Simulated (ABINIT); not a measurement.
# Quasiparticle gap of Li3OBr (Pm-3m) in ABINIT, part 3 of 3

Wanted: ground state, empty states, screening and self-energy for Li3OBr (Pm-3m).

ABINIT 10.8.3; LDA and many-body steps on it, plane waves. Known limits of the many-body steps: not at the basis limit; no spin-orbit coupling; coarse k mesh.

So far. Step 4 (Empty states on the mesh, 2×2×2 mesh, 55 bands): On this mesh the gap is 4.253 eV. Step 5 (Screening, 2×2×2 mesh, 51 bands, screening to 106.1 eV): Local fields lower ε∞ by 11 %. On a Γ-centred mesh this coarse the value itself is usually too large, while a short band sum pulls it down.

## 6. Self-energy, 2×2×2 mesh, 51 bands, screening to 106.1 eV

The self-energy is evaluated for the states that the input lists, and the levels follow from it, in one-shot runs by the linearised quasiparticle equation.

This step: G0W0 on LDA, plane waves, norm-conserving pseudopotentials.

run.abi

```
acell 3*1.0 Angstrom
rprim 
  3.948643000000 0.000000000000 0.000000000000
  0.000000000000 3.948643000000 0.000000000000
  0.000000000000 0.000000000000 3.948643000000
ntypat 3
znucl 3 35 8
natom 5
typat 1 1 1 2 3
xred 
  0.500000000000 0.000000000000 0.000000000000
  0.000000000000 0.000000000000 0.500000000000
  0.000000000000 0.500000000000 0.000000000000
  0.500000000000 0.500000000000 0.500000000000
  0.000000000000 0.000000000000 0.000000000000
pp_dirpath "pseudos"
pseudos "Li.upf, Br.upf, O.upf"
ecut 36
ngkpt 2 2 2
nshiftk 1
shiftk 0 0 0
kptopt 1
chksymbreak 0
istwfk *1
occopt 1
irdwfk 1
optdriver 4
nband 51
gwcalctyp 0
ecutsigx 36
symsigma 1
nkptgw 2
kptgw 
  0.5000000000 0.5000000000 0.0000000000
  0.0000000000 0.0000000000 0.0000000000
bdgw 
  10 13
  9 14
ecuteps 3.9
irdscr 1
ppmodel 1
indata_prefix "in"
outdata_prefix "out"
tmpdata_prefix "tmp"
```

The run is started by

```console
$ OMP_NUM_THREADS=1 mpirun -n 4 abinit run.abi > log
```

Numbers of over 12 decimals in the logs are rounded to 6 here.

Output:

```text
.Version 10.8.3 of ABINIT. v10.8.2 released Aug 2026.

 Symmetries : space group Pm -3 m (#221); Bravais cP (primitive cubic)
[... echo of the input left out ...]
== DATASET  1 ==================================================================
-   mpi_nproc: 4, omp_nthreads: 1 (-1 if OMP is not activated)

--- !DatasetInfo
iteration_state: {dtset: 1, }
dimensions: {natom: 5, nkpt: 4, mband: 51, nsppol: 1, nspinor: 1, nspden: 1, mpw: 4337, }
cutoff_energies: {ecut:  36.0, pawecutdg:  -1.0, }
electrons: {nelect:   2.20000000E+01, charge:   0.00000000E+00, occopt:   1.00000000E+00, tsmear:   1.00000000E-02, }

 SIGMA: Calculation of the GW corrections

 Based on a program developped by R.W. Godby, V. Olevano, G. Onida, and L. Reining.
 Incorporated in ABINIT by V. Olevano, G.-M. Rignanese, and M. Torrent.
.Using double precision arithmetic ; gwpc =  8

[... cell and pseudopotentials left out ...]
--------------------------------------------------------------------------------

 ==== K-mesh for the wavefunctions ====
 Number of points in the irreducible wedge :     4
[... list of points left out ...]
 Together with 48 symmetry operations and time-reversal symmetry
 yields     8 points in the full Brillouin Zone.

 ==== Q-mesh for screening function ====
 Number of points in the irreducible wedge :     4
[... list of points left out ...]
 Together with 48 symmetry operations and time-reversal symmetry
 yields     8 points in the full Brillouin Zone.

 vcoul_init : cutoff-mode = AUXILIARY_FUNCTION
 q-points for optical limit:   1
     1)      0.000010    0.000020    0.000030
 setmesh: FFT mesh size selected  =    45x   45x   45
          total number of points  =        91125

 Number of electrons calculated from density =   22.0000; Expected =   22.0000
 average of density, n =  0.052952
 r_s =    1.6520
 omega_plasma =   22.1971 [eV]

 === KS Band Gaps ===
  >>>> For spin  1
   Minimum direct gap =   4.2527 [eV], located at k-point      :   0.5000  0.5000  0.0000
   Fundamental gap    =   4.2527 [eV], Top of valence bands at :   0.5000  0.5000  0.0000
                                       Bottom of conduction at :   0.5000  0.5000  0.0000
 SIGMA fundamental parameters:
 PLASMON POLE MODEL  1
 number of plane-waves for SigmaX                 4337
 number of plane-waves for SigmaC and W            171
 number of plane-waves for wavefunctions          4337
 number of bands                                    51
 number of independent spin polarizations            1
 number of spinorial components                      1
 number of k-points in IBZ                           4
 number of q-points in IBZ                           4
 number of symmetry operations                      48
 number of k-points in BZ                            8
 number of q-points in BZ                            8
 number of frequencies for dSigma/dE                 9
 frequency step for dSigma/dE [eV]                0.25
 number of omega for Sigma on real axis              0
 max omega for Sigma on real axis  [eV]           0.00
 zcut for avoiding poles [eV]                     0.10

 EPSILON^-1 parameters (SCR file):
 dimension of the eps^-1 matrix on file            171
 dimension of the eps^-1 matrix used               171
 number of plane-waves for wavefunctions          4337
 number of bands                                    51
 number of q-points in IBZ                           4
 number of frequencies                               2
 number of real frequencies                          1
 number of imag frequencies                          1

 matrix elements of self-energy operator (all in [eV])

 Perturbative Calculation

--- !SelfEnergy_ee
iteration_state: {dtset: 1, }
kpoint     : [   0.500,    0.500,    0.000, ]
spin       : 1
KS_gap     :    4.253
QP_gap     :    5.976
Delta_QP_KS:    1.723
data: !SigmaeeData |
     Band     E0 <VxcDFT>   SigX SigC(E0)      Z dSigC/dE  Sig(E)    E-E0       E
       10   1.879 -17.936 -22.847   4.387   0.771  -0.297 -18.340  -0.404   1.475
       11   1.879 -17.936 -22.847   4.387   0.771  -0.297 -18.340  -0.404   1.475
       12   6.132  -8.594  -3.577  -3.444   0.838  -0.193  -7.275   1.319   7.451
       13   7.831 -10.111  -5.108  -3.370   0.833  -0.201  -8.751   1.359   9.190

--- !SelfEnergy_ee
iteration_state: {dtset: 1, }
kpoint     : [   0.000,    0.000,    0.000, ]
spin       : 1
KS_gap     :    4.876
QP_gap     :    6.631
Delta_QP_KS:    1.755
data: !SigmaeeData |
     Band     E0 <VxcDFT>   SigX SigC(E0)      Z dSigC/dE  Sig(E)    E-E0       E
        9   1.464 -16.850 -21.555   4.109   0.776  -0.288 -17.313  -0.463   1.002
       10   1.464 -16.850 -21.555   4.109   0.776  -0.288 -17.313  -0.463   1.002
       11   1.464 -16.850 -21.555   4.109   0.776  -0.288 -17.313  -0.463   1.002
       12   6.340 -10.237  -5.215  -3.468   0.831  -0.203  -8.945   1.292   7.633
       13   8.012  -8.680  -3.736  -3.478   0.836  -0.197  -7.455   1.226   9.238
       14   8.012  -8.680  -3.736  -3.478   0.836  -0.197  -7.455   1.226   9.238

== END DATASET(S) ==============================================================
================================================================================

 -outvars: echo values of variables after computation  --------
           etotal      0.0000000000E+00
            nband          51
             nkpt           4
          spgroup         221
 [... the other variables as echoed above ...]

 Calculation completed.
```

Run time: 3.4 s. Hardware: 4 MPI ranks of Arm Neoverse V2, shared host; peak memory 0.56 GiB.

Numbers from this step:

* G0W0 gap on the points computed: 5.976 eV
* starting gap on the mesh: 4.253 eV
* k of the valence top: 0.5, 0.5, 0
* k of the conduction bottom: 0.5, 0.5, 0
* Z at the valence top: 0.771
* Z at the conduction bottom: 0.838
* least direct G0W0 gap on the computed points: 5.976 eV

The gap on the mesh goes from 4.25 eV to 5.98 eV, a correction of +1.72 eV.

Limits: finite bands, cutoff and mesh; no spin-orbit coupling; coarse k mesh. v1 is the top filled band, c1 the lowest empty one. Levels before and after the correction, in eV, zero at the valence-band top of each column:

```
           conduction bottom  valence top
Kohn-Sham               4.25         0.00
     G0W0               5.98         0.00
```

|  | level | energy (eV) |
| --- | --- | --- |
| Kohn-Sham | (0.5 0.5 0) v2-v1 | 0.000 |
| Kohn-Sham | (0.5 0.5 0) c1 | 4.253 |
| Kohn-Sham | (0.5 0.5 0) c2 | 5.952 |
| G0W0 | (0.5 0.5 0) v2-v1 | 0.000 |
| G0W0 | (0.5 0.5 0) c1 | 5.976 |
| G0W0 | (0.5 0.5 0) c2 | 7.715 |

## 7. Where the time went

Times are wall times on 4 MPI ranks of Arm Neoverse V2, shared host, good to a factor of about two.

| step | time | share | memory (GiB) |
| --- | --- | --- | --- |
| ground state | 14 s | 30 % | 0.34 |
| bands along the symmetry lines | 17 s | 36 % | 0.32 |
| empty states on the mesh | 9.1 s | 19 % | 0.29 |
| screening | 3.8 s | 8 % | 0.53 |
| self-energy | 3.4 s | 7 % | 0.56 |

## 8. Results

| Item | Value |
| --- | --- |
| LDA gap | 4.25 eV, direct |
| G0W0 gap on the mesh | 5.98 eV |
| GW settings | 2×2×2 mesh, 51 bands, screening to 106.1 eV, Godby-Needs plasmon pole |
| known limits | not at the basis limit; no spin-orbit coupling; coarse k mesh |

In words: G0W0 moves the gap on the mesh from 4.25 eV to 5.98 eV (+1.72 eV), with Z of 0.77 and 0.84 at the edges. Local fields lower the RPA ε∞ on this mesh from 5.03 to 4.48; a Γ-centred mesh this coarse tends to raise both, most where the direct gap is narrow, while a short band sum lowers them. Only 2 of the mesh's irreducible points were corrected, so a valley elsewhere could overtake. Bands and cutoff are finite, so the gap is not at the basis limit. The miss can reach some tenths of an eV and take either sign; the mesh is an error of its own. In the G0W0 run levels were corrected at 2 k points alone, so a gap called «on the mesh» is the least over those, and an edge elsewhere would be missed. The 2×2×2 mesh is coarse for this cell, which bears on the long-range parts of exchange and screening. The many-body steps are scalar-relativistic: spin-orbit coupling is not in them.

[Paths, hosts, dates, memory and timing lines, banners, echoed tables and standing remarks are left out of the program output.]

[Logs are printed without paths, hosts, clocks, repeated set-up lines and the standing remarks that a program may print on its own settings, such as how far it seeks lower states.]

[Runs of the session that timed out or met a known fault of the program may be left out.]

[Hosts, paths, dates, database ids (printed as entryN), source tags and the programs' standing remarks are cut or masked in the printed files.]

[G0W0 gaps are taken among the corrected bands and points alone; a level outside them can change the order at an edge.]

[Where the unnamed code stands beside ABINIT at settings called matched, ABINIT's density can come from a denser mesh and the files from another edition; pairs whose starting gaps differed by over 0.03 eV were left out, so agreement reads better than it is.]
